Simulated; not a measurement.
# BaS (Fm-3m) as a reference phase

A reference phase for chemical potentials: BaS (Fm-3m).

Calculated with an electronic-structure code; plane-wave PAW DFT, PBEsol; relaxation of a reference phase for chemical potentials; PAW set soft_1.

## (1) Set-up

The structure is cubic, space group Fm-3m (No. 225). Conventional cell: a = 6.451 Å, b = 6.451 Å, c = 6.451 Å, α = 90.00°, β = 90.00°, γ = 90.00°. Nearest to Ba lie 6 S at 3.23 Å. Nearest to S lie 6 Ba at 3.23 Å. Farther neighbours and most contacts between anions are not listed.

## (2) Reference phase

Cell and atoms are relaxed together, until forces and stress fall under their thresholds.

File pbesol/input.yaml:

```yaml
crystal:
  lattice:
    - [0.0, 3.2256756, 3.2256756]
    - [3.2256756, 0.0, 3.2256756]
    - [3.2256756, 3.2256756, 0.0]
  atoms:
    - { symbol: Ba, position: [0.0, 0.0, 0.0] }
    - { symbol: S, position: [0.5, 0.5, 0.5] }
basis:
  ecutwfc: 420
  xc_grid: 2
hamiltonian:
  xc: pbesol
  pseudopotentials: { kind: paw, paw: { folder: soft_1 }, xc_functional: pbe }
kpoints:
  mp_grid: { grid: [7, 7, 7] }
scf:
  occupations: { method: fermi_dirac, width: 0.01 }
  max_iter: 150
output:
  forces: true
  stress: true
relax:
  f_tol: 0.01
  max_steps: 60
  cell: {}
checkpoint:
  write: "../pbesol.run"
  compress: false
  write_wavefunctions: false
  write_every: 100000
```

On the command line:

```bash
> dft run input.yaml --threads 4 --pin off --max-ram 7536MiB --backend cpu --events-out ev --progress --plain --runs-dir out
```

Numbers of over 12 decimals in the logs are rounded to 6 here.

The program printed:

```text
[... repeated set-up lines and file paths are left out, and long positions are rounded to six places ...]
Engine: dft, x86_64-unknown-linux-gnu
Pseudopotentials: kind: paw
Pseudopotential: Ba, paw, valence charge 10, recommended cutoff 420 eV (normal), soft_1/Ba.paw
Pseudopotential: S, paw, valence charge 6, recommended cutoff 420 eV (normal), soft_1/S.paw
Functional definition: PBEsol
  exchange = pbesol_x
  correlation = pbesol_c
Crystal: 2 atoms, lattice volume = 67.126 Å³
Basis set: ecut = 420 eV, 1363 PW (Γ), exchange–correlation on 64×64×64 points (8 copies of the dense FFT grid, shifted against one another)
Bands: 12, of which v1, the nominal top of the filled ones, is band 8 counted from 1 (7 counted from 0)
Symmetry: 48 space group operations
Space group: Fm-3m (ITA 225), of the structure as read, at distance tolerance 4.1e-5 Å
k-points: 20 of 343
Non-local potential: Ba, projectors of the file, l = 0: 3, l = 1: 2, l = 2: 2, l = 3: 2
Non-local potential: S, projectors of the file, l = 0: 2, l = 1: 2, l = 2: 1
PAW form: soft (Blöchl's): semilocal exchange-correlation on the pseudo side does not see the compensation charge
PAW frozen core: Ba, regenerated for the run's functional, and the local potential with it (the file was generated under x = pbe(κ = 0.804, μ = 0.219515), c = pbe(β = 0.066725))
PAW frozen core: S, regenerated for the run's functional, and the local potential with it (the file was generated under x = pbe(κ = 0.804, μ = 0.219515), c = pbe(β = 0.066725))
PAW one-centre angular grid: Ba, 194 points (default); XC on 64 Gauss nodes
PAW one-centre angular grid: S, 110 points (default); XC on 64 Gauss nodes
Initial density: superposition of atomic densities (chi_scale 0.1, normalization cell, long waves kept (reshape's long-wave potential 0.00 eV rms))
Initial wavefunctions: pseudopotential atomic-orbital guess
Functional: x = pbesol(κ = 0.804, μ = 0.123457), c = pbesol(β = 0.046)
SCF iter   1: F=—  HF=-6752.073385 eV  |F-HF|=—  |Δ(HF+E_count)|=         —  Δρ=2.27e-2  dr2=5.77e-1  ethr=3.10e-3  ⟨swp⟩=10.2  Hψ=2110  notcnv=0
preconditioner: auto → none  [insulator: Δε(μ)=1.761 eV  Ē_g=11.769 eV  σ=0.010 eV  W_gap=1.00  n_scr=14 (ndim 8)  ℏωp=17.0 eV  f_vac=0.000  D(μ)=0.00/eV (n_scr^D=0)  ε∞_Penn≈3.1]
SCF iter   2: F=—  HF=-6751.923234 eV  |F-HF|=—  |Δ(HF+E_count)|=   1.50e-1  Δρ=9.09e-3  dr2=1.13e-1  ethr=3.10e-3  ⟨swp⟩=3.4  Hψ=682  notcnv=0
SCF iter   3: F=—  HF=-6751.914862 eV  |F-HF|=—  |Δ(HF+E_count)|=   8.37e-3  Δρ=5.01e-3  dr2=1.93e-2  ethr=7.06e-4  ⟨swp⟩=2.3  Hψ=388  notcnv=0
SCF iter   4: F=—  HF=-6751.917010 eV  |F-HF|=—  |Δ(HF+E_count)|=   2.15e-3  Δρ=9.60e-4  dr2=7.71e-4  ethr=1.20e-4  ⟨swp⟩=2.5  Hψ=399  notcnv=0
SCF iter   5: F=—  HF=-6751.917446 eV  |F-HF|=—  |Δ(HF+E_count)|=   4.37e-4  Δρ=1.18e-4  dr2=5.55e-6  ethr=4.82e-6  ⟨swp⟩=3.4  Hψ=468  notcnv=0
SCF iter   6: F=—  HF=-6751.917448 eV  |F-HF|=—  |Δ(HF+E_count)|=   2.05e-6  Δρ=2.39e-5  dr2=6.53e-7  ethr=3.47e-8  ⟨swp⟩=2.0  Hψ=392  notcnv=0
SCF iter   7: F=-6751.917448 eV  HF=-6751.917448 eV  |F-HF|=3.58e-9  |Δ(HF+E_count)|=   2.77e-7  Δρ=2.48e-6  dr2=6.78e-9  ethr=6.25e-10  ⟨swp⟩=4.9  Hψ=879  notcnv=0
SCF 1 converged in 7 iterations: F = -6751.917448 eV  dr2 = 6.78e-9
  greatest PAW one-centre occupation: 0.956 electrons in one spin orbital (limit 2), on the Ba atom at site 0 (counted from 0), in its partial waves of l = 0
relax step   1: F+E_penalty+E_count = -6751.91744820 eV  Δ(F+E_penalty+E_count) = +0.000e0 eV  max|allowed force component| = 2.958e-30 eV/Å  Δτ_max = 0.0000 Å  P = -2.297 GPa  Ω = 67.126 Å³  (7 SCF iters, dr2 threshold 1.00e-7 eV, accepted)
[... the SCF cycles and remarks between the steps are left out from here to the last step ...]
relax step   2: F+E_penalty+E_count = -6751.94398385 eV  Δ(F+E_penalty+E_count) = -2.654e-2 eV  max|allowed force component| = 2.794e-31 eV/Å  Δτ_max = 0.0000 Å  P = +0.634 GPa  Ω = 62.628 Å³  energy of the carried Pulay correction = +5.172e-4 eV  (5 SCF iters, dr2 threshold 2.00e-7 eV, accepted)
relax step   3: F+E_penalty+E_count = -6751.94549118 eV  Δ(F+E_penalty+E_count) = -1.507e-3 eV  max|allowed force component| = 1.397e-30 eV/Å  Δτ_max = 0.0000 Å  P = -0.063 GPa  Ω = 63.550 Å³  energy of the carried Pulay correction = +4.083e-4 eV  (4 SCF iters, dr2 threshold 2.00e-7 eV, accepted)
relax step   4: F+E_penalty+E_count = -6751.94551808 eV  Δ(F+E_penalty+E_count) = -2.690e-5 eV  max|allowed force component| = 1.381e-30 eV/Å  Δτ_max = 0.0000 Å  P = -0.001 GPa  Ω = 63.465 Å³  energy of the carried Pulay correction = +4.183e-4 eV  (4 SCF iters, dr2 threshold 9.97e-9 eV, accepted)
Basis set: ecut = 420 eV, 1243 PW (Γ), exchange–correlation on 60×60×60 points (8 copies of the dense FFT grid, shifted against one another)
Initial wavefunctions: pseudopotential atomic-orbital guess (no wavefunctions were taken with the density)
iter 1 solved again at ethr=1.12e-6 eV; its pass at ethr=3.10e-3 eV (dr2=1.79e-4 eV) is discarded
SCF iter   1: F=—  HF=-6751.945068 eV  |F-HF|=—  |Δ(HF+E_count)|=         —  Δρ=3.88e-5  dr2=9.24e-8  ethr=1.12e-6  ⟨swp⟩=3.4  Hψ=2811  notcnv=0
eigensolver tolerance schedule: the retry pair's looser diagonalisation over-reported the residual by 1938.94 of it (diagonalisation noise at 2.35 of the residual, at the tolerance the schedule requests for it); [...]
SCF iter   2: F=—  HF=-6751.945064 eV  |F-HF|=—  |Δ(HF+E_count)|=   3.75e-6  Δρ=1.93e-5  dr2=2.26e-8  ethr=5.78e-10  ⟨swp⟩=2.7  Hψ=429  notcnv=0
SCF iter   3: F=—  HF=-6751.945064 eV  |F-HF|=—  |Δ(HF+E_count)|=   1.65e-7  Δρ=2.08e-6  dr2=4.50e-9  ethr=1.41e-10  ⟨swp⟩=2.1  Hψ=382  notcnv=0
SCF iter   4: F=—  HF=-6751.945064 eV  |F-HF|=—  |Δ(HF+E_count)|=  9.01e-10  Δρ=4.18e-7  dr2=3.14e-11  ethr=2.81e-11  ⟨swp⟩=2.0  Hψ=309  notcnv=0
SCF iter   5: F=-6751.945064 eV  HF=-6751.945064 eV  |F-HF|=9.09e-13  |Δ(HF+E_count)|=  6.46e-11  Δρ=1.21e-7  dr2=2.69e-12  ethr=1.00e-12  ⟨swp⟩=6.0  Hψ=1007  notcnv=0
SCF 5 converged in 5 iterations: F = -6751.945064 eV  dr2 = 2.69e-12
relax step   5: F+E_penalty+E_count = -6751.94506433 eV  Δ(F+E_penalty+E_count) = +4.538e-4 eV  max|allowed force component| = 1.791e-30 eV/Å  Δτ_max = 0.0000 Å  P = +0.002 GPa  Ω = 63.465 Å³  stress off target by 2.15e-3 GPa  SCF on the basis re-selected at this cell (its energy is not comparable with the rows above)  (5 SCF iters)
basis re-selected at this cell: Δ(F+E_penalty+E_count) = +4.538e-4 eV, ΔP = +0.003 GPa vs the last step (what re-selecting the basis moved, of the pressure what is left beyond the Pulay correction that the steps carried, after the strain that the cell walked [...]
SCF converged after 5 iterations
Free energy (F): -6751.945064 eV
Harris-Foulkes:  -6751.945064 eV  (|F-HF|=9.09e-13)
Internal energy: -6751.945064 eV  (E = F + TS)
E sigma→0 (E₀):  -6751.945064 eV
Fermi energy:    6.984958 eV
--- Per-component energies (eV) ---
  E_band       = -47.855946
  E_kinetic    = 265.786479
  E_local      = -424.290388  (includes V_loc(G=0)·N_el)
  E_nonlocal   = 128.952667
  E_hartree    = 123.094179
  E_xc         = -285.468630
  E_vxc        = -211.932131  (∫ρ·V_xc dr)
  E_paw        = -5702.524860  (= ΣΔE_a)
  E_vpaw       = -52.560908  (= ΣTr[D̂ρ^β])
  E_aug_tail   = -0.000003  (compensation charges beyond the density's cutoff)
  E_ewald      = -857.707895
  E_core_change = 0.213387  (= ΣΔE_core)
  E_smearing   = -0.000000  (= −TS)
  E_closure    = 0.000000  (closes the sum)
  Σ components = -6751.945064   (vs F -6751.945064, Δ=0.00e0)
--- Forces (eV/Å), atoms counted from 1 ---
  atom   1  Ba    -0.00000000     0.00000000    -0.00000000
  atom   2  S      0.00000000    -0.00000000     0.00000000
  max |Σ_I F_I| component: 2.73e-30 eV/Å
--- Stress (GPa, compression-positive) ---
        0.002151      -0.000000      -0.000000
        0.000000       0.002151      -0.000000
       -0.000000       0.000000       0.002151
  P = ⅓ Tr σ = 0.0022 GPa (0.022 kbar)
--- Relaxed structure (4 steps of the walk, 4 accepted, 1 SCFs on fresh bases) ---
  F+E_penalty+E_count = -6751.94506433 eV   max|allowed force component| = 1.791e-30 eV/Å   (the final SCF, on the basis selected at the relaxed cell)
  cell:  # Å, volume = 63.4652 Å³
    - [0, 3.165934, 3.165934]
    - [3.165934, 0, 3.165934]
    - [3.165934, 3.165934, 0]
  atoms:
    - { symbol: Ba, position: [0, 0, 0] }
    - { symbol: S, position: [0.5, 0.5, 0.5] }
```

It took 1.2 s on 4 threads of Intel Xeon 6975P-C (Granite Rapids), shared host; peak memory 0.37 GiB.

Relaxation path:

```
step  energy less that of the first step (eV)  largest force component (eV/Å)  pressure (GPa)  volume (Å³)
   1                                   0.0000                          0.0000           -2.30        67.13
   2                                  -0.0265                          0.0000            0.63        62.63
   3                                  -0.0280                          0.0000           -0.06        63.55
   4                                  -0.0281                          0.0000            0.00        63.47
  5*                                  -0.0276                          0.0000            0.00        63.47
```

Relaxation steps marked * repeat the geometry before them on a plane-wave basis chosen anew for their cell, so energy and pressure can jump there.

Forces are held to the 48 operations that the run works with; a distortion that breaks them can't arise in this run.

```
conventional cell, symmetrised  before  after  change
                         a (Å)   6.451  6.332  -1.9 %
                         b (Å)   6.451  6.332  -1.9 %
                         c (Å)   6.451  6.332  -1.9 %
              volume (Å³/atom)   33.56  31.73  -5.5 %
```

Final coordinates:

```
Ba S
1.0
     0.00000    3.16593    3.16593
     3.16593    0.00000    3.16593
     3.16593    3.16593    0.00000
Ba S
1 1
Direct
  0.00000 0.00000 0.00000
  0.50000 0.50000 0.50000
```

Numbers from this step:

```yaml
energy_per_atom_on_the_program_s_zero: -3375.9725 eV
```

The relaxation ends with a pressure of 0.00 GPa.

## (3) Results

| Quantity | Value |
| --- | --- |
| formation energy from Ba (bcc) and S (Pnnm) | -2.154 eV/atom |
| volume per atom, start and end | 33.56 and 31.73 Å³ |
| cell vectors at the end, lengths | 4.477, 4.477, 4.477 Å |

What this shows: The cell shrank by 5.5 % in volume. The energy per atom is on the program's own zero and has a meaning only in differences between runs alike.

[Logs are printed without paths, hosts, clocks, repeated set-up lines and the standing remarks that a program may print on its own settings, such as how far it seeks lower states.]

[Elemental Th, Pa, Ac and Ra were run at their measured lattice, without relaxation.]

[Hosts, paths, dates, database ids (printed as entryN), source tags and the programs' standing remarks are cut or masked in the printed files.]
